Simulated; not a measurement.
**ZnSe (Stilleite): the gap up the ladder of methods**

Aim: the gap of ZnSe (Stilleite) at several levels of theory on one structure, with the time that each takes.

Calculated with an electronic-structure code; density functionals, hybrids and G0W0, plane waves, PAW.

**What was measured.**

- Gap 2.695 ± 0.003 eV: excitonic gap from free-exciton PL, not corrected for exciton binding; photoluminescence; 300 K; bulk crystal (Bridgman-grown crystal, polished and etched) (“Alloy Disordering Effects on the Thermal Conductivity and Energy Gap Temperature Dependence of Cd1−xZnxSe Ternary Crystals Grown by the Bridgman Method”, 2023, pmc:10253836).

In doubt: masses and optical values from hybrid runs of this build are listed as unsure (step 7), which bears on the screening that GW takes from such a start.

## (1) Starting point

The structure is cubic, space group F-43m (No. 216). Conventional cell: a = 5.668 Å, b = 5.668 Å, c = 5.668 Å, α = 90.00°, β = 90.00°, γ = 90.00°. Nearest to Zn lie 4 Se at 2.45 Å. Nearest to Se lie 4 Zn at 2.45 Å. Farther neighbours and most contacts between anions are not listed.

The cell and positions come from the Crystallography Open Database and are kept as given unless a step says otherwise.

## (2) PBE on the 8×8×8 mesh

The cheap functional maps the bands first; the places of the edges decide which points the dearer methods must see.

This step: DFT, PBE, plane waves, PAW; PAW set soft_1.

The input, input.yaml:

```yaml
crystal:
  lattice:
    - [0.0, 2.8338, 2.8338]
    - [2.8338, 0.0, 2.8338]
    - [2.8338, 2.8338, 0.0]
  atoms:
    - { symbol: Zn, position: [0.0, 0.0, 0.0] }
    - { symbol: Se, position: [0.25, 0.25, 0.25] }
kpoints:
  mp_grid: { grid: [8, 8, 8] }
  band_path:
    path:
      - [[0.0, 0.0, 0.0], [-0.5, -0.5, 0.0], [-0.375, -0.375, 0.25]]
      - [[-0.375, 0.0, 0.375], [0.0, 0.0, 0.0], [0.0, 0.0, 0.5], [-0.5, -0.25, 0.25], [-0.5, -0.5, 0.0]]
    npoints: 10
hamiltonian:
  xc: pbe
  pseudopotentials: { kind: paw, paw: { folder: soft_1 } }
scf:
  occupations: { method: fermi_dirac, width: 0.02 }
  n_extra_bands: 4
output:
  eigenvalues: true
  write_density: true
  write_potential: true
  elf: true
  volumetric_format: npy
```

On the command line:

```bash
$ dft run input.yaml --threads 3 --pin off --max-ram 92160MiB --backend cuda --events-out ev --progress --plain --runs-dir out --devices 1 --max-vram 13GiB
```

Numbers of over 12 decimals in the logs are rounded to 6 here.

Output:

```text
scf.n_extra_bands = 4 over 14 filled bands (N_el = 28.0): the run solves 18 bands
GPUs: using 1 of 1 available (devices: 1).
Engine: dft, x86_64-unknown-linux-gnu
Pseudopotentials: kind: paw
Pseudopotential: Zn, paw, valence charge 12, recommended cutoff 420 eV (normal), soft_1/Zn.paw
Pseudopotential: Se, paw, valence charge 16, recommended cutoff 420 eV (normal), soft_1/Se.paw
Functional definition: PBE
  parameter kappa = 0.804
  parameter beta = 0.066725
  exchange = pbe_x(kappa = kappa, mu = beta*pi^2/3)
  correlation = pbe_c(beta = beta)
device memory: the entry about to start is reckoned to put 0.8 GiB on a device that reports 61.1 GiB free (of which the cap on the GPU budget leaves the run 13.0 GiB)
GPU FFT provider: cuFFT
GPU libraries: cuBLAS 13.8.2, cuFFT 12.4.0, cuSOLVER 12.3.4
Crystal: 2 atoms, lattice volume = 45.513 Å³
Basis set: ecut = 420 eV, 893 PW (Γ)
Bands: 18, of which v1, the nominal top of the filled ones, is band 14 counted from 1 (13 counted from 0)
Symmetry: 24 space group operations
Space group: F-43m (ITA 216), of the structure as read, at distance tolerance 3.6e-5 Å
k-points: 29 of 512 (time reversal used)
Non-local potential: Zn, projectors of the file, l = 0: 2, l = 1: 2, l = 2: 3, l = 3: 1
Non-local potential: Se, projectors of the file, l = 0: 2, l = 1: 2, l = 2: 3, l = 3: 1
PAW form: soft (Blöchl's): semilocal exchange-correlation on the pseudo side does not see the compensation charge
PAW one-centre angular grid: Zn, 590 points (default); XC on 64 Gauss nodes
PAW one-centre angular grid: Se, 590 points (default); XC on 64 Gauss nodes
Initial density: superposition of atomic densities (chi_scale 0.1, normalization cell, long waves kept (reshape's long-wave potential 0.00 eV rms))
Initial wavefunctions: pseudopotential atomic-orbital guess
GPU buffer pool allocated for 19683 grid points (all kernels)
GPU transforms: local potential and band sums: pruned to the plane-wave sphere, on 25×27×27
Functional: x = pbe(κ = 0.804, μ = 0.219515), c = pbe(β = 0.066725)
SCF iter   1: F=—  HF=-8789.872758 eV  |F-HF|=—  |Δ(HF+E_count)|=         —  Δρ=6.16e-2  dr2=1.06e0  ethr=3.10e-3  ⟨swp⟩=6.2  Hψ=2841  notcnv=0
preconditioner: auto → none  [insulator: Δε(μ)=1.156 eV  Ē_g=12.790 eV  σ=0.020 eV  W_gap=1.00  n_scr=14 (ndim 8)  ℏωp=23.4 eV  f_vac=0.060  D(μ)=0.00/eV (n_scr^D=0)  ε∞_Penn≈4.3]
SCF iter   2: F=—  HF=-8789.629472 eV  |F-HF|=—  |Δ(HF+E_count)|=   2.43e-1  Δρ=2.57e-2  dr2=2.00e-1  ethr=3.10e-3  ⟨swp⟩=3.0  Hψ=1208  notcnv=0
SCF iter   3: F=—  HF=-8789.542932 eV  |F-HF|=—  |Δ(HF+E_count)|=   8.65e-2  Δρ=1.23e-2  dr2=3.65e-2  ethr=7.13e-4  ⟨swp⟩=2.1  Hψ=1104  notcnv=0
SCF iter   4: F=—  HF=-8789.537356 eV  |F-HF|=—  |Δ(HF+E_count)|=   5.58e-3  Δρ=2.80e-3  dr2=2.07e-3  ethr=1.30e-4  ⟨swp⟩=2.0  Hψ=1103  notcnv=0
SCF iter   5: F=—  HF=-8789.537660 eV  |F-HF|=—  |Δ(HF+E_count)|=   3.03e-4  Δρ=1.03e-3  dr2=3.13e-4  ethr=7.39e-6  ⟨swp⟩=2.0  Hψ=899  notcnv=0
SCF iter   6: F=—  HF=-8789.537764 eV  |F-HF|=—  |Δ(HF+E_count)|=   1.04e-4  Δρ=7.93e-5  dr2=2.18e-6  ethr=1.12e-6  ⟨swp⟩=2.0  Hψ=945  notcnv=0
SCF iter   7: F=—  HF=-8789.537779 eV  |F-HF|=—  |Δ(HF+E_count)|=   1.50e-5  Δρ=3.67e-5  dr2=5.41e-7  ethr=7.77e-9  ⟨swp⟩=2.0  Hψ=928  notcnv=0
SCF iter   8: F=-8789.537778 eV  HF=-8789.537778 eV  |F-HF|=3.77e-8  |Δ(HF+E_count)|=   1.37e-7  Δρ=1.39e-5  dr2=4.75e-8  ethr=3.57e-10  ⟨swp⟩=1.0  Hψ=1566  notcnv=0
SCF 1 converged in 8 iterations: F = -8789.537778 eV  dr2 = 4.75e-8
[...]
device memory: the entry about to start is reckoned to put 1.0 GiB on a device that reports 54.0 GiB free (of which the cap on the GPU budget leaves the run 13.0 GiB)
NSCF: frozen V_eff on 62 k-points, pencils in batches of 32, up to order 80
SCF converged after 8 iterations
Free energy (F): -8789.537778 eV
Harris-Foulkes:  -8789.537778 eV  (|F-HF|=3.77e-8)
Internal energy: -8789.537778 eV  (E = F + TS)
E sigma→0 (E₀):  -8789.537778 eV
Fermi energy:    7.194677 eV
--- Per-component energies (eV) ---
  E_band       = -388.199965
  E_kinetic    = 258.346434
  E_local      = -4840.004040  (includes V_loc(G=0)·N_el)
  E_nonlocal   = 465.988597
  E_hartree    = 2238.777702
  E_xc         = -163.571203
  E_vxc        = -141.448009  (∫ρ·V_xc dr)
  E_paw        = -4028.131764  (= ΣΔE_a)
  E_vpaw       = -608.645337  (= ΣTr[D̂ρ^β])
  E_aug_tail   = -0.000658  (compensation charges beyond the density's cutoff)
  E_ewald      = -2720.942845
  E_smearing   = -0.000000  (= −TS)
  E_closure    = 0.000000  (closes the sum)
  Σ components = -8789.537778   (vs F -8789.537778, Δ=0.00e0)
--- Band table (eV; the first three rows and the last of 29) ---
  k-point 0: bands = [... 10 lower, 0.3716, 6.5414, 6.5414, 6.5414, 7.8259, 12.3501, 12.3501, 12.3501]
  k-point 1: bands = [... 10 lower, 0.3702, 5.2251, 6.3894, 6.3894, 8.8110, 12.2887, 12.6037, 12.6037]
  k-point 2: bands = [... 10 lower, 0.3717, 3.4972, 6.0644, 6.0644, 9.2857, 12.9823, 12.9823, 13.1020]
  k-point 28: bands = [... 10 lower, 0.6714, 1.8564, 3.7810, 3.8790, 12.0240, 12.0861, 13.5097, 14.2540]
```

Elapsed: 6.9 s, on 1 × NVIDIA H100 80GB HBM3 (shared by 6 runs) with 3 threads of AMD EPYC 7R13 (Zen 3), shared host; peak memory 0.91 GiB.

Reading the cycles: dr2 is the Hartree energy of the density residual (eV), the measure of convergence; HF is the Harris–Foulkes estimate of the energy, which meets the free energy F at convergence.

This step gave:

| Item | Value |
| --- | --- |
| filled bands | 14 |
| gap | 1.285 eV |
| valence top at | Γ |
| conduction bottom at | Γ |
| least direct gap | 1.285 eV |

The gap is direct, at Γ.

## (3) PBE+SOC on the 8×8×8 mesh

The many-body steps leave out spin-orbit coupling, so its effect is taken from a two-component run, with twice the bands.

This step: DFT, PBE with spin-orbit coupling, plane waves, PAW; PAW set soft_1.

The input, input.yaml:

```yaml
crystal:
  lattice:
    - [0.0, 2.8338, 2.8338]
    - [2.8338, 0.0, 2.8338]
    - [2.8338, 2.8338, 0.0]
  atoms:
    - { symbol: Zn, position: [0.0, 0.0, 0.0] }
    - { symbol: Se, position: [0.25, 0.25, 0.25] }
kpoints:
  mp_grid: { grid: [8, 8, 8] }
  band_path:
    path:
      - [0.0, 0.0, 0.0]
      - [-0.5, -0.5, 0.0]
      - [-0.375, -0.375, 0.25]
      - [-0.375, 0.0, 0.375]
      - [0.0, 0.0, 0.5]
      - [-0.5, -0.25, 0.25]
    npoints: 1
hamiltonian:
  xc: pbe
  pseudopotentials: { kind: paw_fr, paw: { folder: soft_1 } }
scf:
  occupations: { method: fermi_dirac, width: 0.02 }
  n_extra_bands: 8
magnetization:
  noncollinear: true
  spin_orbit: true
output:
  eigenvalues: true
```

Output:

```text
[...]
GPUs: using 1 of 1 available (devices: 1).
[...]
non-collinear run that drives no moment, with spin-orbit: no starting moment large enough to seed its density (crystal.atoms[].spin), no starting occupations that ask for one, no magnetisation constraint and no magnetic field, so the semilocal B_xc is pinned to zero
[...]
GPU FFT provider: cuFFT
GPU libraries: cuBLAS 13.8.2, cuFFT 12.4.0, cuSOLVER 12.3.4
Crystal: 2 atoms, lattice volume = 45.513 Å³
Basis set: ecut = 420 eV, 893 PW (Γ)
Bands: 36, of which v1, the nominal top of the filled ones, is band 28 counted from 1 (27 counted from 0)
Symmetry: 24 space group operations + 24 with time reversal
[...]
k-points: 29 of 512 (time reversal used)
Projection manifold: j_resolved (fully-relativistic pseudo-atomic orbitals)
[...]
GPU buffer pool allocated for 19683 grid points (all kernels)
[...]
SCF 1 converged in 8 iterations: F = -8789.767957 eV  dr2 = 9.51e-10
[...]
NSCF: frozen V_eff on 6 k-points
SCF converged after 8 iterations
Magnetization: |M| = 0.0000 μB,  M = (+0.0000, +0.0000, +0.0000) μB
Absolute magnetization: 0.0000 μB (∫|m|)
  site 0: m = (+0.0000, +0.0000, +0.0000) μB, |m| = 0.0000 μB  (R = 1.01 Å)
  site 1: m = (+0.0000, +0.0000, +0.0000) μB, |m| = 0.0000 μB  (R = 1.01 Å)
Free energy (F): -8789.767957 eV
[...]
Internal energy: -8789.767957 eV  (E = F + TS)
E sigma→0 (E₀):  -8789.767957 eV
Fermi energy:    7.254032 eV
[...]
--- Band table (eV; the first three rows and the last of 29) ---
  k-point 0: bands = [... 24 lower, 6.6673, 6.6673, 6.6673, 6.6673, 7.8269, 7.8269, 12.2511, 12.2511, ... 4 higher]
  k-point 1: bands = [... 24 lower, 6.2757, 6.2757, 6.5073, 6.5171, 8.8140, 8.8140, 12.2819, 12.2819, ... 4 higher]
  k-point 2: bands = [... 24 lower, 5.9448, 5.9448, 6.1752, 6.1886, 9.2859, 9.2859, 12.9324, 12.9324, ... 4 higher]
  k-point 28: bands = [... 24 lower, 3.6673, 3.8438, 3.8934, 3.9103, 11.9199, 12.0217, 12.1013, 12.1696, ... 4 higher]
```

It took 11 s on 1 × NVIDIA H100 80GB HBM3 (shared by 6 runs) with 3 threads; peak memory 1 GiB.

Numbers from this step:

```
gap                  : 1.160 eV
valence top at       : Γ
conduction bottom at : Γ
least direct gap     : 1.160 eV
```

The gap stands −0.12 eV against PBE.

## (4) HSE06 on the 4×4×4 mesh

HSE06 mixes in a quarter of exact exchange at short range. Exchange couples all pairs of k points, which makes a full band path dear, so levels are read on the mesh and at chosen points.

This step: DFT, HSE06, plane waves, PAW; PAW set soft_1.

The input, input.yaml:

```yaml
crystal:
  lattice:
    - [0.0, 2.8338, 2.8338]
    - [2.8338, 0.0, 2.8338]
    - [2.8338, 2.8338, 0.0]
  atoms:
    - { symbol: Zn, position: [0.0, 0.0, 0.0] }
    - { symbol: Se, position: [0.25, 0.25, 0.25] }
kpoints:
  mp_grid: { grid: [4, 4, 4] }
  band_path:
    path:
      - [0.0, 0.0, 0.0]
      - [-0.5, -0.5, 0.0]
      - [-0.375, -0.375, 0.25]
      - [-0.375, 0.0, 0.375]
      - [0.0, 0.0, 0.5]
      - [-0.5, -0.25, 0.25]
    npoints: 1
hamiltonian:
  xc: hse06
  pseudopotentials: { kind: paw, paw: { folder: soft_1 } }
scf:
  occupations: { method: fixed }
  n_extra_bands: 4
output:
  eigenvalues: true
  write_density: true
  write_potential: true
  elf: true
  volumetric_format: npy
```

Output:

```text
[...]
GPUs: using 1 of 1 available (devices: 1).
[...]
davidson cushion auto → on  (no smearing: the cushion is to keep the highest requested band from converging to the state above it; pin scf.eigensolver.cushion to override)
[...]
GPU FFT provider: cuFFT
GPU libraries: cuBLAS 13.8.2, cuFFT 12.4.0, cuSOLVER 12.3.4
Crystal: 2 atoms, lattice volume = 45.513 Å³
Basis set: ecut = 420 eV, 893 PW (Γ)
[...]
E sigma→0 (E₀):  -8791.140042 eV
Fermi energy:    5.908644 eV
[...]
--- Band table (eV; the first three rows and the last of 8) ---
  k-point 0: bands = [... 10 lower, -2.0298, 5.9086, 5.9086, 5.9086, 8.3428, 12.8552, 12.8552, 12.8552]
  k-point 1: bands = [... 10 lower, -2.0304, 2.6852, 5.4102, 5.4102, 9.7969, 13.5140, 13.5140, 13.6460]
  k-point 2: bands = [... 10 lower, -1.8434, 0.3777, 4.9960, 4.9960, 9.5675, 13.4031, 13.4031, 15.6361]
  k-point 7: bands = [... 10 lower, -1.6870, 0.9909, 2.9150, 3.1360, 12.3381, 12.7950, 14.1113, 14.6748]
[key lines of the parts left out:]
Free energy (F): -8791.140042 eV
```

It took 18 s on 1 × NVIDIA H100 80GB HBM3 (shared by 6 runs) with 3 threads; peak memory 1 GiB.

Numbers from this step:

```
gap                  : 2.434 eV
valence top at       : Γ
conduction bottom at : Γ
least direct gap     : 2.434 eV
```

The gap stands +1.15 eV against PBE.

## (5) HSE06+SOC on the 4×4×4 mesh

This step: DFT, HSE06 with spin-orbit coupling, plane waves, PAW; PAW set soft_1.

input.yaml, as its differences from that of step 4:

```diff
@@ -21,6 +21,9 @@
   xc: hse06
-  pseudopotentials: { kind: paw, paw: { folder: soft_1 } }
+  pseudopotentials: { kind: paw_fr, paw: { folder: soft_1 } }
 scf:
   occupations: { method: fixed }
-  n_extra_bands: 4
+  n_extra_bands: 8
+magnetization:
+  noncollinear: true
+  spin_orbit: true
 output:
```

Output:

```text
[...]
GPUs: using 1 of 1 available (devices: 1).
[...]
GPU FFT provider: cuFFT
GPU libraries: cuBLAS 13.8.2, cuFFT 12.4.0, cuSOLVER 12.3.4
Crystal: 2 atoms, lattice volume = 45.513 Å³
Basis set: ecut = 420 eV, 893 PW (Γ)
Bands: 36, of which v1, the nominal top of the filled ones, is band 28 counted from 1 (27 counted from 0)
Symmetry: 24 space group operations + 24 with time reversal
[...]
--- Band table (eV; the first three rows and the last of 8) ---
  k-point 0: bands = [... 24 lower, 6.0505, 6.0505, 6.0505, 6.0505, 8.3430, 8.3430, 12.7577, 12.7577, ... 4 higher]
  k-point 1: bands = [... 24 lower, 5.2772, 5.2772, 5.5381, 5.5494, 9.7967, 9.7967, 13.4655, 13.4655, ... 4 higher]
  k-point 2: bands = [... 24 lower, 4.8645, 4.8645, 5.1247, 5.1247, 9.5673, 9.5673, 13.3724, 13.3724, ... 4 higher]
  k-point 7: bands = [... 24 lower, 2.7941, 2.9944, 3.1532, 3.1559, 12.3151, 12.3370, 12.7295, 12.8785, ... 4 higher]
[key lines of the parts left out:]
Magnetization: |M| = 0.0000 μB,  M = (+0.0000, +0.0000, +0.0000) μB
Free energy (F): -8789.792147 eV
Fermi energy:    6.050456 eV
```

Elapsed: 28 s, on 1 × NVIDIA H100 80GB HBM3 (shared by 6 runs) with 3 threads; peak memory 1.4 GiB.

Numbers from this step:

```yaml
gap: 2.293 eV
valence_top_at: Γ
conduction_bottom_at: Γ
least_direct_gap: 2.293 eV
```

The gap stands −0.14 eV against HSE06.

## (6) G0W0@PBE, 8×8×8 mesh, 765 empty bands, screening to 380 eV, hard PAW files

G0W0 replaces the xc potential by the self-energy, built once from these orbitals. Only a window of levels is corrected, while the sums run over the empty bands that the input names. This step takes hard PAW files.

This step: G0W0 on PBE, plane waves, PAW.

The input, input.yaml:

```yaml
crystal:
  lattice:
    - [0.0, 2.8338, 2.8338]
    - [2.8338, 0.0, 2.8338]
    - [2.8338, 2.8338, 0.0]
  atoms:
    - { symbol: Zn, position: [0.0, 0.0, 0.0] }
    - { symbol: Se, position: [0.25, 0.25, 0.25] }
kpoints:
  mp_grid: { grid: [8, 8, 8] }
hamiltonian:
  xc: pbe
  pseudopotentials: { kind: paw, source: dft }
scf:
  occupations: { method: fixed }
gw:
  n_empty_bands: 765
  ecut_chi: 380
  qp_bands: [v2, c2]
  qp_kpoints: band_edges
  screening: { model: contour_deformation }
```

Output:

```text
GPUs: using 1 of 1 available (devices: 1).
[...]
GPU FFT provider: cuFFT
GPU libraries: cuBLAS 13.8.2, cuFFT 12.4.0, cuSOLVER 12.3.4
Crystal: 2 atoms, lattice volume = 45.513 Å³
Basis set: ecut = 660 eV, 1807 PW (Γ)
Bands: 22, of which v1, the nominal top of the filled ones, is band 18 counted from 1 (17 counted from 0)
Symmetry: 24 space group operations
[...]
k-points: 29 of 512 (time reversal used)
[...]
1    20     13.8975    -7.3839    -4.4617   -11.9728  0.7783    14.0249    14.0246  root
[...]
28    17      5.3869   -20.4351     3.0231   -16.3074  0.7376     4.2276     4.2823  root
    28    18      5.4867   -16.7701     2.3075   -13.4175  0.7436     4.3972     4.4416  root
    28    19     13.6284    -8.0722    -4.0931   -12.1185  0.7790    13.5817    13.5817  root
    28    20     13.7012   -10.0850    -5.0125   -15.3698  0.7555    13.9756    13.9736  root
[key lines of the parts left out:]
SCF converged after 8 iterations
Free energy (F): -12953.680224 eV
Fermi energy:    8.145973 eV
```

Elapsed: 6.9 min, on 1 × NVIDIA H100 80GB HBM3 (shared by 6 runs) with 3 threads; peak memory 5.7 GiB; 13 min of CPU time.

Numbers from this step:

```yaml
bands_summed: 783
rpa_eps_infinity_on_this_mesh_eigenvalues: 7.374, 7.374, 7.374
plane_waves_in_the_screening_matrix: 749
g0w0_gap_on_the_mesh: 2.356 eV
k_of_the_valence_top: 0, 0, 0
k_of_the_conduction_bottom: 0, 0, 0
starting_gap_on_the_mesh: 1.290 eV
least_direct_g0w0_gap_on_the_computed_points: 2.356 eV
```

The gap on the mesh goes from 1.29 eV to 2.36 eV, a correction of +1.07 eV. Between the two edge states, bare exchange in place of the xc potential would open the gap by 6.76 eV, and correlation takes back 5.69 eV.

## (7) G0W0@HSE06, 8×8×8 mesh, 408 empty bands, screening to 250 eV, hard PAW files

One-shot GW remembers its start. Another functional's orbitals and levels show by how much. Bands and cutoff are not those of the step before, so part of the change comes from them.

This step: G0W0 on HSE06, plane waves, PAW.

input.yaml, as its differences from that of step 6:

```diff
@@ -11,3 +11,3 @@
 hamiltonian:
-  xc: pbe
+  xc: hse06
   pseudopotentials: { kind: paw, source: dft }
@@ -16,4 +16,4 @@
 gw:
-  n_empty_bands: 765
-  ecut_chi: 380
+  n_empty_bands: 408
+  ecut_chi: 250
   qp_bands: [v2, c2]
```

Output:

```text
GPUs: using 1 of 1 available (devices: 1).
[...]
GPU FFT provider: cuFFT
GPU libraries: cuBLAS 13.8.2, cuFFT 12.4.0, cuSOLVER 12.3.4
Crystal: 2 atoms, lattice volume = 45.513 Å³
Basis set: ecut = 660 eV, 1807 PW (Γ)
Bands: 22, of which v1, the nominal top of the filled ones, is band 18 counted from 1 (17 counted from 0)
Symmetry: 24 space group operations
[...]
k-points: 29 of 512 (time reversal used)
[...]
1    19     10.8555    -9.6800    -3.8066   -13.4291  0.8219    10.7981    10.7980  root
     1    20     14.3776    -7.0795    -4.2095   -11.2778  0.8102    14.3664    14.3664  root
[...]
28    17      4.5009   -18.8595     2.3874   -15.9039  0.7761     3.9275     3.9327  root
    28    18      4.7254   -16.6698     1.9637   -14.1048  0.7814     4.1185     4.1240  root
    28    19     13.9291    -7.4684    -3.8693   -11.2425  0.8125    13.8341    13.8339  root
    28    20     14.3987    -9.6199    -4.6851   -14.3581  0.7928    14.4519    14.4518  root
[key lines of the parts left out:]
Free energy (F): -12955.345295 eV
Fermi energy:    7.503250 eV
```

The job ended after 3.7 min (1 × NVIDIA H100 80GB HBM3 (shared by 6 runs) with 3 threads; peak memory 6.1 GiB; 6.4 min of CPU time).

Numbers from this step:

```
bands summed                                 : 426
RPA ε∞ on this mesh (eigenvalues)            : 5.234, 5.234, 5.234
plane waves in the screening matrix          : 411
G0W0 gap on the mesh                         : 2.910 eV
k of the valence top                         : 0, 0, 0
k of the conduction bottom                   : 0, 0, 0
starting gap on the mesh                     : 2.414 eV
least direct G0W0 gap on the computed points : 2.910 eV
```

Against the run with 8×8×8 mesh, 765 empty bands, screening to 380 eV, hard PAW files on PBE, the gap moves by +0.55 eV, while the start moved by +1.12 eV.

(Continued in part 2 of 2.)

[Paths, hosts, dates, memory and timing lines, banners, echoed tables and standing remarks are left out of the program output.]

[Logs are printed without paths, hosts, clocks, repeated set-up lines and the standing remarks that a program may print on its own settings, such as how far it seeks lower states.]

[Runs of the session that timed out or met a known fault of the program may be left out.]

[Cells called generated may have been cut or substituted from an entry of the Crystallography Open Database or the Materials Project.]

[Hosts, paths, dates, database ids (printed as entryN), source tags and the programs' standing remarks are cut or masked in the printed files.]
